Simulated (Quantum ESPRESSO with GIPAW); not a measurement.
# 17O and 181Ta NMR of Ta2O5, calculated

Wanted: NMR shieldings for each site of Ta2O5.

Method: DFT, PBEsol, plane-wave PAW (pslibrary 1.0.0 recipes), scalar-relativistic, GIPAW; a patched development version of the program, in Quantum ESPRESSO with GIPAW 8.0dev (patched build).

## 1. Starting point

The structure is triclinic, space group P-1 (No. 2). Conventional cell: a = 3.401 Å, b = 3.860 Å, c = 8.212 Å, α = 90.75°, β = 94.89°, γ = 90.12°. Nearest to Ta lie 5 O at 1.85 to 1.97 Å. Nearest to O lie 2 Ta at 1.89 Å. Nearest to O lie 2 Ta at 1.85 to 1.97 Å. Nearest to O lie 2 Ta at 1.94 Å. Farther neighbours and most contacts between anions are not listed. That group holds within 0.01 Å; judged at 0.001 Å it is P1 (No. 1).

The cell is a computed entry of the Materials Project; it need not be the form that is stable at ambient conditions.

This structure had its atoms relaxed beforehand (DFT, PBEsol, plane-wave PAW (pslibrary 1.0.0 recipes), Quantum ESPRESSO with GIPAW), starting from the database entry, since shieldings follow bond lengths closely.

## 2. The SCF step

The shielding is a linear response of the occupied states, which this run provides. It is converged far beyond what an energy needs, since the response uses the wavefunctions themselves. No empty states are asked for: the response is solved without them. The mesh has a spacing of 0.28 Å⁻¹ at most. The PAW files were made with ld1.x from the pslibrary 1.0.0 recipes, with GIPAW reconstruction switched on.

Contents of scf.in:

```
&control
  calculation = 'scf'
  prefix = 'x'
  outdir = './tmp/'
  pseudo_dir = './'
/
&system
  ibrav = 0
  nat = 7
  ntyp = 2
  ecutwfc = 55
  ecutrho = 330
  nbnd = 28
/
&electrons
  conv_thr = 1.0d-10
  mixing_beta = 0.7
  electron_maxstep = 100
/
ATOMIC_SPECIES
  Ta 180.948 Ta.pbesol-spn-kjpaw_psl.1.0.0-gipaw.UPF
  O 15.999 O.pbesol-n-kjpaw_psl.1.0.0-gipaw.UPF
CELL_PARAMETERS angstrom
  3.40078068 0.00000000 0.00000000
  -0.00806095 3.86024874 0.00000000
  -0.69986256 -0.10829022 8.18171182
ATOMIC_POSITIONS crystal
  Ta 0.54760563 0.99391401 0.53466067
  Ta 0.86376425 0.00622120 0.98822093
  O 0.70700422 -0.00008408 0.76133091
  O 1.00625654 0.99064509 0.42799222
  O 0.40468800 0.00932579 0.09476876
  O 0.49831549 0.49385410 0.54005202
  O 0.91236587 0.50612389 0.98297447
K_POINTS automatic
  7 6 3 0 0 0
```

Run with:

```console
$ mpirun -np 8 pw.x -nk 8 -in scf.in > scf.out
```

What it wrote:

```text
bravais-lattice index     =            0
     lattice parameter (alat)  =       6.4265  a.u.
     unit-cell volume          =     724.8276 (a.u.)^3
     number of atoms/cell      =            7
     number of atomic types    =            2
     number of electrons       =        56.00
     number of Kohn-Sham states=           28
     kinetic-energy cutoff     =      55.0000  Ry
     charge density cutoff     =     330.0000  Ry
     scf convergence threshold =      1.0E-10
     mixing beta               =       0.7000
     number of iterations used =            8  plain     mixing
     Exchange-correlation= SLA-PW-PSX-PSC
                           (   1   4  10   8   0   0   0)
[...]
Ta               13.00   180.94800     Ta( 1.00)
     O                 6.00    15.99900     O ( 1.00)

     No symmetry found
[...]
number of k points=    64
[...]
Dense  grid:    73349 G-vectors     FFT dimensions: (  40,  45,  90)

     Smooth grid:    39911 G-vectors     FFT dimensions: (  32,  36,  75)

     Check: negative core charge=   -0.000002

     Initial potential from superposition of free atoms

     starting charge      55.9985, renormalised to      56.0000
     Starting wfcs are   40 randomized atomic wfcs

     Self-consistent Calculation

     iteration #  1     ecut=    55.00 Ry     beta= 0.70
     Davidson diagonalization with overlap
     ethr =  1.00E-02,  avg # of iterations =  1.9

     total energy              =   -1640.39810536 Ry
     estimated scf accuracy    <       3.09944760 Ry

     iteration #  2     ecut=    55.00 Ry     beta= 0.70
     Davidson diagonalization with overlap
     ethr =  5.53E-03,  avg # of iterations =  8.8

     total energy              =   -1641.52156197 Ry
     estimated scf accuracy    <       5.02437078 Ry

     iteration #  3     ecut=    55.00 Ry     beta= 0.70
     Davidson diagonalization with overlap
     ethr =  5.53E-03,  avg # of iterations =  2.2

     total energy              =   -1641.11642554 Ry
     estimated scf accuracy    <       1.39386981 Ry

[...]
total energy              =   -1642.25818710 Ry
[...]
iteration # 58     ecut=    55.00 Ry     beta= 0.70
     Davidson diagonalization with overlap
     ethr =  6.33E-12,  avg # of iterations =  2.3

     total energy              =   -1642.25818710 Ry
     estimated scf accuracy    <          1.4E-09 Ry

     iteration # 59     ecut=    55.00 Ry     beta= 0.70
     Davidson diagonalization with overlap
     ethr =  2.53E-12,  avg # of iterations =  6.7

     End of self-consistent calculation
     [one-electron energies left out]

!    total energy              =   -1642.25818710 Ry
     total all-electron energy =    -63152.001109 Ry
     estimated scf accuracy    <          8.6E-11 Ry

     The total energy is the sum of the following terms:
     one-electron contribution =    -205.33996714 Ry
     hartree contribution      =     127.47631461 Ry
     xc contribution           =    -117.57512234 Ry
     ewald contribution        =    -239.30174696 Ry
     one-center paw contrib.   =   -1207.51766526 Ry

     convergence has been achieved in  59 iterations
[...]
JOB DONE.
```

The job ended after 1.9 min (8 MPI ranks of Arm Neoverse V2, shared host; peak memory 1.4 GiB).

It converged in 59 cycles to an estimated accuracy of 9e-11 Ry, on 64 irreducible k-points.

## 3. Magnetic response

The job finds the current that a weak uniform field induces (applied as a long wave, q_gipaw) and the field that this current makes at each nucleus. On atoms with p or d valence electrons much of the paramagnetic part arises close to the nucleus, where the PAW partial waves rebuild the true states. pawproj makes the reconstruction use the PAW data sets' own projectors.

Contents of nmr.in:

```
&inputgipaw
  job = 'nmr'
  prefix = 'x'
  tmp_dir = './tmp/'
  restart_mode = 'from_scratch'
  verbosity = 'low'
  q_gipaw = 0.01
  spline_ps = .true.
  conv_threshold = 1.0d-11
  use_nmr_macroscopic_shape = .false.
  pawproj(1) = .true.
  pawproj(2) = .true.
/
```

Run with:

```console
$ mpirun -np 8 gipaw.x -in nmr.in > nmr.out
```

What it wrote:

```text
[banner, memory and clock lines left out]
[a note of our patched build left out]

     Parallelizing q-star over 1 images

     IMPORTANT: XC functional enforced from input :
     Exchange-correlation= PBESOL
                           (   1   4  10   8   0   0   0)
     Any further DFT definition will be discarded
     Please, verify this is what you really want

     Check: negative core charge=   -0.000002
[...]
alpha_pv=    135.1459 eV

     spline_ps is .false., expect some extrapolation errors

     q-space interpolation up to    66.00 Rydberg

     GIPAW job: nmr
     NMR macroscopic correction: no
[...]
Computing the magnetic susceptibility     isolve=0    ethr=  0.1000E-10
     Starting from scratch
     k-point #    1 of    64      pool #  1    cpu time:       0.7
[...]
End of magnetic susceptibility calculation

     f-sum rule (1st term):
           -59.0991         -0.0002         -0.0029
            -0.0002        -59.0248          0.0001
            -0.0031          0.0001        -59.1252

     f-sum rule (2nd term):
            -1.5470          0.0002          0.0029
             0.0001         -1.5882         -0.0001
             0.0031         -0.0001         -1.5183

     f-sum rule (should be   -60.6412):
           -60.6461         -0.0001          0.0000
            -0.0001        -60.6130          0.0000
             0.0000          0.0000        -60.6435

[... susceptibilities left out ...]
     Contributions to the NMR chemical shifts: -------------------------------

     Macroscopic shape contribution in ppm:                    0.00
             0.0000          0.0000          0.0000
             0.0000          0.0000          0.0000
             0.0000          0.0000          0.0000

     Core contribution in ppm:

     Atom  1  Ta  pos: (  0.435219  1.111173  1.286305)  core sigma:        9173.71
     Atom  2  Ta  pos: (  0.660379 -0.024406  2.377495)  core sigma:        9173.71
     Atom  3  O   pos: (  0.550327 -0.024338  1.831635)  core sigma:         270.50
     Atom  4  O   pos: (  0.915830  1.110859  1.029678)  core sigma:         270.50
     Atom  5  O   pos: (  0.385163  0.007568  0.227998)  core sigma:         270.50
     Atom  6  O   pos: (  0.386005  0.543380  1.299275)  core sigma:         270.50
     Atom  7  O   pos: (  0.708875  0.543204  2.364873)  core sigma:         270.50

     Bare contribution in ppm:

     Atom  1  Ta  pos: (  0.435219  1.111173  1.286305)  bare sigma:         -14.69
[...]
Atom  2  Ta  pos: (  0.660379 -0.024406  2.377495)  bare sigma:         -14.70
[...]
Atom  3  O   pos: (  0.550327 -0.024338  1.831635)  bare sigma:         -41.35
[...]
Atom  4  O   pos: (  0.915830  1.110859  1.029678)  bare sigma:         -62.62
[...]
Atom  5  O   pos: (  0.385163  0.007568  0.227998)  bare sigma:         -62.51
[...]
Atom  6  O   pos: (  0.386005  0.543380  1.299275)  bare sigma:         -68.71
[...]
Atom  7  O   pos: (  0.708875  0.543204  2.364873)  bare sigma:         -68.79
[...]
Diamagnetic contribution in ppm:

     Atom  1  Ta  pos: (  0.435219  1.111173  1.286305)  dia sigma:         -73.53
[...]
Atom  2  Ta  pos: (  0.660379 -0.024406  2.377495)  dia sigma:         -73.53
[...]
Atom  3  O   pos: (  0.550327 -0.024338  1.831635)  dia sigma:          17.79
[...]
Atom  4  O   pos: (  0.915830  1.110859  1.029678)  dia sigma:          17.56
[...]
Atom  5  O   pos: (  0.385163  0.007568  0.227998)  dia sigma:          17.56
[...]
Atom  6  O   pos: (  0.386005  0.543380  1.299275)  dia sigma:          17.59
[...]
Atom  7  O   pos: (  0.708875  0.543204  2.364873)  dia sigma:          17.59
[...]
Paramagnetic contribution in ppm:

     Atom  1  Ta  pos: (  0.435219  1.111173  1.286305)  para sigma:       -8246.00
[...]
Atom  2  Ta  pos: (  0.660379 -0.024406  2.377495)  para sigma:       -8248.18
[...]
Atom  3  O   pos: (  0.550327 -0.024338  1.831635)  para sigma:        -162.34
[...]
Atom  4  O   pos: (  0.915830  1.110859  1.029678)  para sigma:        -218.29
[...]
Atom  5  O   pos: (  0.385163  0.007568  0.227998)  para sigma:        -218.04
[...]
Atom  6  O   pos: (  0.386005  0.543380  1.299275)  para sigma:        -231.38
[...]
Atom  7  O   pos: (  0.708875  0.543204  2.364873)  para sigma:        -231.59
[...]
Paramagnetic US occ-occ contribution in ppm:

     Atom  1  Ta  pos: (  0.435219  1.111173  1.286305)  para_oo sigma:         -51.26
[...]
Atom  2  Ta  pos: (  0.660379 -0.024406  2.377495)  para_oo sigma:         -51.29
[...]
Atom  3  O   pos: (  0.550327 -0.024338  1.831635)  para_oo sigma:           0.29
[...]
Atom  4  O   pos: (  0.915830  1.110859  1.029678)  para_oo sigma:           0.42
[...]
Atom  5  O   pos: (  0.385163  0.007568  0.227998)  para_oo sigma:           0.42
[...]
Atom  6  O   pos: (  0.386005  0.543380  1.299275)  para_oo sigma:           1.21
[...]
Atom  7  O   pos: (  0.708875  0.543204  2.364873)  para_oo sigma:           1.21
[...]
Paramagnetic US L_R Q_R contribution in ppm:

     Atom  1  Ta  pos: (  0.435219  1.111173  1.286305)  para_lq sigma:        2185.47
[...]
Atom  2  Ta  pos: (  0.660379 -0.024406  2.377495)  para_lq sigma:        2185.29
[...]
Atom  3  O   pos: (  0.550327 -0.024338  1.831635)  para_lq sigma:        -211.93
[...]
Atom  4  O   pos: (  0.915830  1.110859  1.029678)  para_lq sigma:        -212.09
[...]
Atom  5  O   pos: (  0.385163  0.007568  0.227998)  para_lq sigma:        -212.08
[...]
Atom  6  O   pos: (  0.386005  0.543380  1.299275)  para_lq sigma:        -211.23
[...]
Atom  7  O   pos: (  0.708875  0.543204  2.364873)  para_lq sigma:        -211.21
[...]
Total NMR chemical shifts in ppm: ---------------------------------------
     (adopting the Simpson convention for anisotropy and asymmetry)-----------

     Atom  1  Ta  pos: (  0.435219  1.111173  1.286305)  Total sigma:        2973.70
          3359.6914         -2.5935       -323.9973
            -3.8276       2672.2819          0.4107
          -259.0466          0.0263       2889.1309

     Ta      1    anisotropy:    788.01    eta:    0.1476
[...]
Atom  2  Ta  pos: (  0.660379 -0.024406  2.377495)  Total sigma:        2971.31
          3359.2192         -2.4470       -320.0196
            -3.1448       2664.3045          0.3329
          -255.5866          0.0158       2890.3926

     Ta      2    anisotropy:    787.04    eta:    0.1703
[...]
Atom  3  O   pos: (  0.550327 -0.024338  1.831635)  Total sigma:        -127.04
          -265.7514          0.7746         79.0099
             0.6925       -204.0088          0.2728
            86.8344         -0.2083         88.6328

     O       3    anisotropy:    351.18    eta:    0.3426
[...]
Atom  4  O   pos: (  0.915830  1.110859  1.029678)  Total sigma:        -204.53
             5.6204          0.4893        -83.9892
             0.5985       -379.6212          0.0212
          -105.3537         -0.0464       -239.5779

     O       4    anisotropy:    363.67    eta:    0.4444
[...]
Atom  5  O   pos: (  0.385163  0.007568  0.227998)  Total sigma:        -204.16
             5.9280          0.4843        -82.7032
             0.5718       -378.7871          0.0322
          -103.7533         -0.1620       -239.6120

     O       5    anisotropy:    362.21    eta:    0.4464
[...]
Atom  6  O   pos: (  0.386005  0.543380  1.299275)  Total sigma:        -222.02
          -411.3904         -0.8429         12.2607
            -0.8383         82.3808          0.0667
            41.3010          0.3840       -337.0412

     O       6    anisotropy:    456.60    eta:    0.3010
[...]
Atom  7  O   pos: (  0.708875  0.543204  2.364873)  Total sigma:        -222.29
          -411.4273         -0.5304         11.9205
            -0.6456         82.4440         -0.0049
            40.9809          0.4486       -337.8751

     O       7    anisotropy:    457.10    eta:    0.2973
[...]
```

Wall time 15 min (8 MPI ranks); peak memory 0.62 GiB.

The f-sum rule is met to 0.028 of 60.6 (0.05 %). Converged shieldings require that this miss be small, but a small miss does not prove them.

From the symmetric part of each tensor, with principal values σ11 ≤ σ22 ≤ σ33: σ_iso is their mean, the span is σ33 − σ11 and the skew 3(σ_iso − σ22)/span. (gipaw.x prints an anisotropy in another convention.)

```csv
site,atom no.,atoms in cell,σ_iso (ppm),span (ppm),skew
Ta(1),1,1,2974,827,0.81
Ta(2),2,1,2971,832,0.79
O(1),3,1,-127.0,391.3,0.59
O(2),4,1,-204.5,417.5,0.48
O(3),5,1,-204.2,416.1,0.48
O(4),6,1,-222.0,502.4,0.64
O(5),7,1,-222.3,502.4,0.64
```

The macroscopic shape term is switched off. For a spherical sample the valence susceptibility of this run would add about 2 ppm to every site, a rough estimate, since the susceptibility converges slowly and lacks part of the PAW terms. Differences within the crystal don't depend on it, but shieldings of different compounds can't be compared to better than a few ppm without it.

In this run the largest span among the lighter atoms is that of O(4) (site symmetry 1), with principal values -420.0, -328.4 and 82.4 ppm.

How the isotropic values are made up (ppm). The core part is that of the free atom's core; bare is the current of the smooth valence states; the last two are what the PAW spheres add to the diamagnetic and the paramagnetic current:

```csv
site,core,bare,"reconstruction, dia","reconstruction, para"
Ta(1),9173.7,-14.7,-73.5,-6111.8
Ta(2),9173.7,-14.7,-73.5,-6114.2
O(1),270.5,-41.4,17.8,-374.0
O(2),270.5,-62.6,17.6,-430.0
O(3),270.5,-62.5,17.6,-429.7
O(4),270.5,-68.7,17.6,-441.4
O(5),270.5,-68.8,17.6,-441.6
```

17O and 181Ta also have a quadrupolar coupling here. It is not given: on PAW files the efg job of this gipaw.x leaves out the augmentation charge of neighbouring atoms and can miss by tens of per cent.

## 4. Sites, surroundings and shifts

Covalently bonded atoms count as neighbours within 1.18 times the sum of their radii. Otherwise a cation's neighbours lie within 1.2 times its shortest bond (1.3 for large cations, each anion's radius taken off where they differ), and an anion's are the cations that count it.

```csv
site,atom no.,atoms in cell,surroundings,bonds (Å),σ_iso (ppm)
Ta(1),1,1,TaO5,1.85 to 1.97,2974
Ta(2),2,1,TaO5,1.85 to 1.97,2971
O(1),3,1,bound to Ta2,1.894,-127.0
O(2),4,1,bound to Ta2,1.85 to 1.97,-204.5
O(3),5,1,bound to Ta2,1.85 to 1.97,-204.2
O(4),6,1,bound to Ta2,1.938,-222.0
O(5),7,1,bound to Ta2,1.938,-222.3
```

The 2 Ta sites spread over 2 ppm in shielding, from Ta(2) (least shielded) to Ta(1). The 5 O sites spread over 95.2 ppm in shielding, from O(5) (least shielded) to O(1).

## 5. What came out

| Property | Result |
| --- | --- |
| 17O shielding without shape term | -222.3, -222.0, -204.5, -204.2, -127.0 ppm |
| 181Ta shielding without shape term | 2971, 2974 ppm |

17O has 5 sites, in the ratio 1:1:1:1:1: O(5) (bound to Ta2) at a shielding of -222.3, O(4) (bound to Ta2) at a shielding of -222.0, O(2) (bound to Ta2) at a shielding of -204.5, O(3) (bound to Ta2) at a shielding of -204.2 and O(1) (bound to Ta2) at a shielding of -127.0 ppm, shape term left out. A shift needs a reference, δ = σ_ref − σ, fixed on measured compounds; for 17O of this kind at this level too few were at hand, or they scattered too widely about a line, so none is given. No sound run at another cutoff or mesh is at hand, so convergence rests on the f-sum rule and on experience with these files. Spin-orbit coupling is missing, which matters for Ta and for the light atoms bound to such centres. The scalar-relativistic files are used with non-relativistic response operators, which weighs most on the heavy atoms' own shieldings. This build of gipaw.x prints that it is not audited and that its numbers are no references by themselves. It also reports spline_ps as false although the input sets it; why was not traced. pw.x warned of eigenvalues not converged in some cycles of 1 ground-state run, which then met the threshold.

[Banner, clock, file and message-heading lines were taken out of the pw.x and gipaw.x logs.]

[Logs are printed without paths, hosts, clocks, repeated set-up lines and the standing remarks that a program may print on its own settings, such as how far it seeks lower states.]

[Hosts, paths, dates, database ids (printed as entryN), source tags and the programs' standing remarks are cut or masked in the printed files.]

[Where no reference line passes its bar on scatter, no shift is given, so a measured shift of this compound may stand uncompared.]
